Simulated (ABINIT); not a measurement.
# Beyond one shot: TiO2 (Rutile)

How far does self-consistency move the gap of TiO2 (Rutile)?

Main program and level: ABINIT 10.8.3; PBE and many-body steps on it, plane waves.

**What was measured.**

- Gap 3.05 eV: band gap; bulk crystal (literature experimental value) (quoted in “Hydrogen related defects in titanium dioxide at the interface to palladium”, 2021, arxiv:2112.05953).

- Gap 3.03 eV: experimental band gap, quoted; bulk crystal (quoted in “Polaron-induced phonon localization and stiffening in rutile TiO2”, 2016, arxiv:1612.05679).

- Gap 3.09 ± 0.06 eV: optical gap from Tauc plot assuming indirect allowed transition; UV/vis diffuse reflectance, Kubelka-Munk and Tauc analysis; film (30 nm ALD shell on quartz particles, grown at 200 C, annealed in air at 500 C; rutile-rich with some anatase) on SiO2 (quartz particles) (“Defect-Mediated Crystallization of the Particulate TiO2 Photocatalyst Grown by Atomic Layer Deposition”, 2024, pmc:11726664).

- Gap 3.28 eV: optical bandgap after anatase to rutile transformation; spectroscopic ellipsometry; film (polycrystalline sol-gel film on Si(100), annealed at high temperature below 800 °C) (“Photocatalytic Performance of Sol-Gel Prepared TiO2 Thin Films Annealed at Various Temperatures”, 2023, pmc:10419699).

### Step 1. Set-up

It takes space group P4_2/mnm (No. 136, tetragonal). Conventional cell: a = 4.592 Å, b = 4.592 Å, c = 2.957 Å, α = 90.00°, β = 90.00°, γ = 90.00°. Nearest to Ti lie 6 O at 1.95 to 1.98 Å. O has 3 Ti at 1.95 to 1.98 Å nearest. Farther neighbours and most contacts between anions are not listed.

The cell and positions come from the Crystallography Open Database and are kept as given unless a step says otherwise.

### Step 2. Empty states on the mesh, 4×4×4 mesh, 100 bands

This step: ABINIT 10.8.3; DFT, PBE, plane waves, norm-conserving pseudopotentials.

The sums over transitions need many empty states on a uniform mesh; this step solves for them.

run.abi

```
acell 3*1.0 Angstrom
rprim 
  4.592200000000 0.000000000000 0.000000000000
  0.000000000000 4.592200000000 0.000000000000
  0.000000000000 0.000000000000 2.957400000000
ntypat 2
znucl 22 8
natom 6
typat 1 1 2 2 2 2
xred 
  0.000000000000 0.000000000000 0.000000000000
  0.500000000000 0.500000000000 0.500000000000
  0.304960000000 0.304960000000 0.000000000000
  0.195040000000 0.804960000000 0.500000000000
  0.695040000000 0.695040000000 0.000000000000
  0.804960000000 0.195040000000 0.500000000000
pp_dirpath "pseudos"
pseudos "Ti.upf, O.upf"
ecut 38
ngkpt 4 4 4
nshiftk 1
shiftk 0 0 0
kptopt 1
chksymbreak 0
iscf -2
irdden 1
istwfk *1
nband 100
nbdbuf 8
tolwfr 1e-09
nstep 60
prtvol 0
indata_prefix "in"
outdata_prefix "out"
tmpdata_prefix "tmp"
```

The run is started by

```bash
> OMP_NUM_THREADS=1 mpirun -n 4 abinit run.abi > log
```

Numbers of over 12 decimals in the logs are rounded to 6 here.

Output:

```text
.Version 10.8.3 of ABINIT. v10.8.2 released Aug 2026.

 Symmetries : space group P4_2/m n m (#136); Bravais tP (primitive tetrag.)
[... echo of the input left out ...]
== DATASET  1 ==================================================================
-   mpi_nproc: 4, omp_nthreads: 1 (-1 if OMP is not activated)

--- !DatasetInfo
iteration_state: {dtset: 1, }
dimensions: {natom: 6, nkpt: 18, mband: 100, nsppol: 1, nspinor: 1, nspden: 1, mpw: 4748, }
cutoff_energies: {ecut:  38.0, pawecutdg:  -1.0, }
[...]
1.85998    1.90917    1.93980    2.00700    2.00700    2.04220    2.09044    2.10174
   2.10174    2.13019    2.13019    2.15999    2.15999    2.18115    2.20601    2.22468
   2.26410    2.26410    2.27794    2.28399
 prteigrs : prtvol=0 or 1, do not print more k-points.

== END DATASET(S) ==============================================================
================================================================================

 -outvars: echo values of variables after computation  --------
            nband         100
             nkpt          18
          spgroup         136
 [... the other variables as echoed above ...]

 Calculation completed.
```

Elapsed: 57 s, on 4 MPI ranks of Arm Neoverse V2, shared host; peak memory 0.42 GiB.

Numbers from this step:

| Item | Value |
| --- | --- |
| gap | 1.917 eV |
| k of the valence top | 0, 0, 0 |
| k of the conduction bottom | 0, 0, 0 |
| least direct gap | 1.917 eV |
| k points computed | 18 |
| lowest point of the top converged band, above the valence top | 50.2096 eV |

On this mesh the gap is 1.917 eV.

The density comes from a self-consistent run that is not shown.

### Step 3. Screening, 4×4×4 mesh, 92 bands, screening to 103.4 eV

The RPA dielectric matrix is built and inverted for each q.

This step: RPA screening on PBE, plane waves, norm-conserving pseudopotentials.

Changes to run.abi since step 2:

```diff
@@ -24,10 +24,11 @@
 chksymbreak 0
-iscf -2
-irdden 1
 istwfk *1
-nband 100
-nbdbuf 8
-tolwfr 1e-09
-nstep 60
-prtvol 0
+occopt 1
+irdwfk 1
+optdriver 3
+nband 92
+ecuteps 3.8
+inclvkb 2
+awtr 1
+symchi 1
 indata_prefix "in"
```

Output:

```text
.Version 10.8.3 of ABINIT. v10.8.2 released Aug 2026.

 Symmetries : space group P4_2/m n m (#136); Bravais tP (primitive tetrag.)
[... echo of the input left out ...]
== DATASET  1 ==================================================================
-   mpi_nproc: 4, omp_nthreads: 1 (-1 if OMP is not activated)

--- !DatasetInfo
iteration_state: {dtset: 1, }
dimensions: {natom: 6, nkpt: 18, mband: 92, nsppol: 1, nspinor: 1, nspden: 1, mpw: 4748, }
cutoff_energies: {ecut:  38.0, pawecutdg:  -1.0, }
electrons: {nelect:   4.80000000E+01, charge:   0.00000000E+00, occopt:   1.00000000E+00, tsmear:   1.00000000E-02, }

 SCREENING: Calculation of the susceptibility and dielectric matrices

 Based on a program developped by R.W. Godby, V. Olevano, G. Onida, and L. Reining.
 Incorporated in ABINIT by V. Olevano, G.-M. Rignanese, and M. Torrent.
.Using double precision arithmetic ; gwpc =  8

[... cell and pseudopotentials left out ...]
--------------------------------------------------------------------------------

 ==== K-mesh for the wavefunctions ====
 Number of points in the irreducible wedge :    18
[... list of points left out ...]
 Together with 16 symmetry operations and time-reversal symmetry
 yields    64 points in the full Brillouin Zone.

 ==== Q-mesh for the screening function ====
 Number of points in the irreducible wedge :    18
[... list of points left out ...]
 Together with 16 symmetry operations and time-reversal symmetry
 yields    64 points in the full Brillouin Zone.

 setmesh: FFT mesh size selected  =    32x   32x   24
          total number of points  =        24576

 vcoul_init : cutoff-mode = AUXILIARY_FUNCTION
 q-points for optical limit:   1
     1)      0.000010    0.000020    0.000030

- screening: taking advantage of time-reversal symmetry
- Maximum band index for partially occupied states nbvw = 24
- Remaining bands to be divided among processors   nbcw = 68
- Number of bands treated by each node ~17

 Number of electrons calculated from density =   48.0000; Expected =   48.0000
 average of density, n =  0.114049
 r_s =    1.2792
 omega_plasma =   32.5763 [eV]

 calculating chi0 at frequencies [eV] :
  1    0.000000E+00    0.000000E+00
  2    0.000000E+00    3.257632E+01

--------------------------------------------------------------------------------
  q-point number  1        q = ( 0.000000, 0.000000, 0.000000) [r.l.u.]
--------------------------------------------------------------------------------
[... chi0 elements left out ...]
 For q-point:  0.000010 0.000020 0.000030
  dielectric constant =   8.6104
  dielectric constant without local fields =   8.9524

  Average fulfillment of the sum rule on Im[epsilon] for q-point    1 :     50.59  [%]
[... wings left out ...]
  q-point number  2        q = ( 0.250000, 0.000000, 0.000000) [r.l.u.]
--------------------------------------------------------------------------------
[... chi0 elements left out ...]
  Average fulfillment of the sum rule on Im[epsilon] for q-point    2 :     64.65  [%]

 [... 16 further q-points ...]
```

Wall time 2.3 min (4 MPI ranks); peak memory 1.8 GiB.

Numbers from this step:

| Property | Result |
| --- | --- |
| ε∞ with local fields, on this mesh, along the program's q direction | 8.610 |
| the same without local fields | 8.952 |
| plasma frequency | 32.58 eV |
| plane waves in the screening matrix | 145 |

Local fields lower ε∞ by 4 %. On a Γ-centred mesh this coarse the value itself is usually too large, while a short band sum pulls it down.

### Step 4. G0W0

The self-energy is evaluated for the states that the input lists, and the levels follow from it, in one-shot runs by the linearised quasiparticle equation.

This step: G0W0 on PBE, plane waves, norm-conserving pseudopotentials.

Changes to run.abi since step 3:

```diff
@@ -27,8 +27,15 @@
 irdwfk 1
-optdriver 3
+optdriver 4
 nband 92
+gwcalctyp 0
+ecutsigx 38
+symsigma 1
+nkptgw 1
+kptgw 
+  0.0000000000 0.0000000000 0.0000000000
+bdgw 
+  22 26
 ecuteps 3.8
-inclvkb 2
-awtr 1
-symchi 1
+irdscr 1
+ppmodel 1
 indata_prefix "in"
```

Output:

```text
.Version 10.8.3 of ABINIT. v10.8.2 released Aug 2026.

 Symmetries : space group P4_2/m n m (#136); Bravais tP (primitive tetrag.)
[... echo of the input left out ...]
== DATASET  1 ==================================================================
-   mpi_nproc: 4, omp_nthreads: 1 (-1 if OMP is not activated)

--- !DatasetInfo
iteration_state: {dtset: 1, }
dimensions: {natom: 6, nkpt: 18, mband: 92, nsppol: 1, nspinor: 1, nspden: 1, mpw: 4748, }
cutoff_energies: {ecut:  38.0, pawecutdg:  -1.0, }
electrons: {nelect:   4.80000000E+01, charge:   0.00000000E+00, occopt:   1.00000000E+00, tsmear:   1.00000000E-02, }

 SIGMA: Calculation of the GW corrections

 Based on a program developped by R.W. Godby, V. Olevano, G. Onida, and L. Reining.
 Incorporated in ABINIT by V. Olevano, G.-M. Rignanese, and M. Torrent.
.Using double precision arithmetic ; gwpc =  8

[... cell and pseudopotentials left out ...]
--------------------------------------------------------------------------------

 ==== K-mesh for the wavefunctions ====
 Number of points in the irreducible wedge :    18
[... list of points left out ...]
 Together with 16 symmetry operations and time-reversal symmetry
 yields    64 points in the full Brillouin Zone.

 ==== Q-mesh for screening function ====
 Number of points in the irreducible wedge :    18
[... list of points left out ...]
 Together with 16 symmetry operations and time-reversal symmetry
 yields    64 points in the full Brillouin Zone.

 vcoul_init : cutoff-mode = AUXILIARY_FUNCTION
 q-points for optical limit:   1
     1)      0.000010    0.000020    0.000030
 setmesh: FFT mesh size selected  =    50x   50x   32
          total number of points  =        80000

 Number of electrons calculated from density =   48.0000; Expected =   48.0000
 average of density, n =  0.114049
 r_s =    1.2792
 omega_plasma =   32.5763 [eV]

 === KS Band Gaps ===
  >>>> For spin  1
   Minimum direct gap =   1.9166 [eV], located at k-point      :   0.0000  0.0000  0.0000
   Fundamental gap    =   1.9166 [eV], Top of valence bands at :   0.0000  0.0000  0.0000
                                       Bottom of conduction at :   0.0000  0.0000  0.0000
 SIGMA fundamental parameters:
 PLASMON POLE MODEL  1
 number of plane-waves for SigmaX                 4679
 number of plane-waves for SigmaC and W            145
 number of plane-waves for wavefunctions          4679
 number of bands                                    92
 number of independent spin polarizations            1
 number of spinorial components                      1
 number of k-points in IBZ                          18
 number of q-points in IBZ                          18
 number of symmetry operations                      16
 number of k-points in BZ                           64
 number of q-points in BZ                           64
 number of frequencies for dSigma/dE                 9
 frequency step for dSigma/dE [eV]                0.25
 number of omega for Sigma on real axis              0
 max omega for Sigma on real axis  [eV]           0.00
 zcut for avoiding poles [eV]                     0.10

 EPSILON^-1 parameters (SCR file):
 dimension of the eps^-1 matrix on file            145
 dimension of the eps^-1 matrix used               145
 number of plane-waves for wavefunctions          4679
 number of bands                                    92
 number of q-points in IBZ                          18
 number of frequencies                               2
 number of real frequencies                          1
 number of imag frequencies                          1

 matrix elements of self-energy operator (all in [eV])

 Perturbative Calculation

--- !SelfEnergy_ee
iteration_state: {dtset: 1, }
kpoint     : [   0.000,    0.000,    0.000, ]
spin       : 1
KS_gap     :    1.917
QP_gap     :    3.385
Delta_QP_KS:    1.468
data: !SigmaeeData |
     Band     E0 <VxcDFT>   SigX SigC(E0)      Z dSigC/dE  Sig(E)    E-E0       E
       22   5.208 -20.672 -25.174   4.942   0.773  -0.294 -20.332   0.340   5.548
       23   5.208 -20.672 -25.174   4.942   0.773  -0.294 -20.332   0.340   5.548
       24   5.660 -20.448 -25.098   5.122   0.767  -0.304 -20.086   0.362   6.022
       25   7.576 -20.150 -12.063  -5.747   0.782  -0.278 -18.320   1.830   9.407
       26   7.879 -19.778 -12.069  -5.505   0.783  -0.277 -18.051   1.727   9.606

== END DATASET(S) ==============================================================
================================================================================

 -outvars: echo values of variables after computation  --------
           etotal      0.0000000000E+00
            nband          92
             nkpt          18
          spgroup         136
 [... the other variables as echoed above ...]

 Calculation completed.
```

The job ended after 5.2 s (4 MPI ranks; peak memory 1.1 GiB).

Numbers from this step:

```
G0W0 gap on the points computed              : 3.385 eV
starting gap on the mesh                     : 1.917 eV
k of the valence top                         : 0, 0, 0
k of the conduction bottom                   : 0, 0, 0
Z at the valence top                         : 0.767
Z at the conduction bottom                   : 0.782
least direct G0W0 gap on the computed points : 3.385 eV
```

The gap on the mesh goes from 1.92 eV to 3.38 eV, a correction of +1.47 eV.

### Step 5. evGW0, cycle 1

This step: evGW0 on PBE, plane waves, norm-conserving pseudopotentials.

Changes to run.abi since step 4:

```diff
@@ -29,10 +29,44 @@
 nband 92
-gwcalctyp 0
+gwcalctyp 10
 ecutsigx 38
 symsigma 1
-nkptgw 1
+nkptgw 18
 kptgw 
   0.0000000000 0.0000000000 0.0000000000
+  0.2500000000 0.0000000000 0.0000000000
+  0.5000000000 0.0000000000 0.0000000000
+  0.2500000000 0.2500000000 0.0000000000
+  0.5000000000 0.2500000000 0.0000000000
+  0.5000000000 0.5000000000 0.0000000000
+  0.0000000000 0.0000000000 0.2500000000
+  0.2500000000 0.0000000000 0.2500000000
+  0.5000000000 0.0000000000 0.2500000000
+  0.2500000000 0.2500000000 0.2500000000
+  0.5000000000 0.2500000000 0.2500000000
+  0.5000000000 0.5000000000 0.2500000000
+  0.0000000000 0.0000000000 0.5000000000
+  0.2500000000 0.0000000000 0.5000000000
+  0.5000000000 0.0000000000 0.5000000000
+  0.2500000000 0.2500000000 0.5000000000
+  0.5000000000 0.2500000000 0.5000000000
+  0.5000000000 0.5000000000 0.5000000000
 bdgw 
-  22 26
+  13 30
+  13 30
+  13 30
+  13 30
+  13 30
+  13 30
+  13 30
+  13 30
+  13 30
+  13 30
+  13 30
+  13 30
+  13 30
+  13 30
+  13 30
+  13 30
+  13 30
+  13 30
 ecuteps 3.8
```

Output:

```text
.Version 10.8.3 of ABINIT. v10.8.2 released Aug 2026.

 Symmetries : space group P4_2/m n m (#136); Bravais tP (primitive tetrag.)
[... echo of the input left out ...]
== DATASET  1 ==================================================================
-   mpi_nproc: 4, omp_nthreads: 1 (-1 if OMP is not activated)

--- !DatasetInfo
iteration_state: {dtset: 1, }
dimensions: {natom: 6, nkpt: 18, mband: 92, nsppol: 1, nspinor: 1, nspden: 1, mpw: 4748, }
cutoff_energies: {ecut:  38.0, pawecutdg:  -1.0, }
electrons: {nelect:   4.80000000E+01, charge:   0.00000000E+00, occopt:   1.00000000E+00, tsmear:   1.00000000E-02, }

 SIGMA: Calculation of the GW corrections

 Based on a program developped by R.W. Godby, V. Olevano, G. Onida, and L. Reining.
 Incorporated in ABINIT by V. Olevano, G.-M. Rignanese, and M. Torrent.
.Using double precision arithmetic ; gwpc =  8

[... cell and pseudopotentials left out ...]
--------------------------------------------------------------------------------

 ==== K-mesh for the wavefunctions ====
 Number of points in the irreducible wedge :    18
[... list of points left out ...]
 Together with 16 symmetry operations and time-reversal symmetry
 yields    64 points in the full Brillouin Zone.

 ==== Q-mesh for screening function ====
 Number of points in the irreducible wedge :    18
[... list of points left out ...]
 Together with 16 symmetry operations and time-reversal symmetry
 yields    64 points in the full Brillouin Zone.

 vcoul_init : cutoff-mode = AUXILIARY_FUNCTION
 q-points for optical limit:   1
     1)      0.000010    0.000020    0.000030
 setmesh: FFT mesh size selected  =    50x   50x   32
          total number of points  =        80000

 Number of electrons calculated from density =   48.0000; Expected =   48.0000
[...]
spin       : 1
KS_gap     :    3.092
QP_gap     :    4.605
Delta_QP_KS:    1.513
data: !SigmaeeData |
     Band     E_DFT   <VxcDFT>   E(N-1)  <Hhartree>   SigX  SigC[E(N-1)]    Z     dSigC/dE  Sig[E(N)]  DeltaE  E(N)_pert E(N)_diago
[...]
--- !SelfEnergy_ee
iteration_state: {dtset: 1, }
kpoint     : [   0.500,    0.500,    0.500, ]
spin       : 1
KS_gap     :    3.309
QP_gap     :    4.819
Delta_QP_KS:    1.510
data: !SigmaeeData |
     Band     E_DFT   <VxcDFT>   E(N-1)  <Hhartree>   SigX  SigC[E(N-1)]    Z     dSigC/dE  Sig[E(N)]  DeltaE  E(N)_pert E(N)_diago
[...]
29     8.925   -20.856     8.925    29.781   -12.783    -5.651     0.768    -0.302   -18.995     1.861    10.786    11.622
       30     8.925   -20.856     8.925    29.781   -12.783    -5.651     0.768    -0.302   -18.995     1.861    10.786    11.622

 New Fermi energy :        2.927501E-01 Ha ,    7.966137E+00 eV

 === QP Band Gaps ===
  >>>> For spin  1
   Minimum direct gap =   3.7842 [eV], located at k-point      :   0.0000  0.0000  0.0000
   Fundamental gap    =   3.6686 [eV], Top of valence bands at :   0.0000  0.0000  0.0000
                                       Bottom of conduction at :   0.5000  0.0000  0.5000

 writing QP data on file : out_QPS

 Convergence of QP corrections
 >>>>> For spin  1 <<<<<
.  kptgw no:  1; Maximum DeltaE = (  -0.065   0.000) for band index: 18
.  kptgw no:  2; Maximum DeltaE = (  -0.028   0.000) for band index: 18
.  kptgw no:  3; Maximum DeltaE = (   0.138   0.000) for band index: 15
[...]
.  kptgw no: 17; Maximum DeltaE = (  -0.117   0.002) for band index: 15
.  kptgw no: 18; Maximum DeltaE = (  -0.301   0.002) for band index: 16

== END DATASET(S) ==============================================================
================================================================================

 -outvars: echo values of variables after computation  --------
           etotal      0.0000000000E+00
            nband          92
             nkpt          18
          spgroup         136
 [... the other variables as echoed above ...]

 Calculation completed.
```

It took 5 min on 4 MPI ranks; peak memory 2.6 GiB.

Numbers from this step:

- quasiparticle gap on the mesh: 3.668 eV
- gap of the density functional on the mesh: 1.917 eV
- k of the valence top: 0, 0, 0
- k of the conduction bottom: 0.5, 0, 0.5
- Z at the valence top: 0.767
- Z at the conduction bottom: 0.782
- least direct quasiparticle gap on the computed points: 3.784 eV

Against G0W0 in ABINIT (4×4×4 mesh, 92 bands, screening to 103.4 eV, Godby-Needs plasmon pole), the gap moves by +0.283 eV. This first cycle still uses the starting levels; it takes the full correction, at all points of the mesh, and its linearised value is 3.301 eV, which differs from the one-shot value, so the two runs differ in points or set-up as well.

### Step 6. evGW0, cycle 2

The corrected levels of the last cycle go back in.

Changes to run.abi since step 5:

```diff
@@ -74,2 +74,3 @@
 ppmodel 1
+irdqps 1
 indata_prefix "in"
```

Output:

```text
.Version 10.8.3 of ABINIT. v10.8.2 released Aug 2026.

 Symmetries : space group P4_2/m n m (#136); Bravais tP (primitive tetrag.)
[... echo of the input left out ...]
== DATASET  1 ==================================================================
-   mpi_nproc: 4, omp_nthreads: 1 (-1 if OMP is not activated)

--- !DatasetInfo
iteration_state: {dtset: 1, }
dimensions: {natom: 6, nkpt: 18, mband: 92, nsppol: 1, nspinor: 1, nspden: 1, mpw: 4748, }
cutoff_energies: {ecut:  38.0, pawecutdg:  -1.0, }
[...]
.  kptgw no:  3; Maximum DeltaE = (  -0.013  -0.001) for band index: 15
[...]
.  kptgw no: 17; Maximum DeltaE = (   0.013   0.003) for band index: 18
.  kptgw no: 18; Maximum DeltaE = (  -0.014   0.001) for band index: 17

== END DATASET(S) ==============================================================
================================================================================

 -outvars: echo values of variables after computation  --------
           etotal      0.0000000000E+00
            nband          92
             nkpt          18
          spgroup         136
 [... the other variables as echoed above ...]

 Calculation completed.
```

Wall time 5 min (4 MPI ranks); peak memory 2.6 GiB.

Numbers from this step:

```yaml
quasiparticle_gap_on_the_mesh: 3.611 eV
gap_of_the_density_functional_on_the_mesh: 1.917 eV
k_of_the_valence_top: 0, 0, 0
k_of_the_conduction_bottom: 0.5, 0, 0.5
least_direct_quasiparticle_gap_on_the_computed_points: 3.653 eV
```

Against the cycle before, the gap moves by −0.057 eV.

[end of part 1 of 3]

[Paths, hosts, dates, memory and timing lines, banners, echoed tables and standing remarks are left out of the program output.]

[Logs are printed without paths, hosts, clocks, repeated set-up lines and the standing remarks that a program may print on its own settings, such as how far it seeks lower states.]

[Runs of the session that timed out or met a known fault of the program may be left out.]

[Hosts, paths, dates, database ids (printed as entryN), source tags and the programs' standing remarks are cut or masked in the printed files.]

[G0W0 gaps are taken among the corrected bands and points alone; a level outside them can change the order at an edge.]

[Where the unnamed code stands beside ABINIT at settings called matched, ABINIT's density can come from a denser mesh and the files from another edition; pairs whose starting gaps differed by over 0.03 eV were left out, so agreement reads better than it is.]
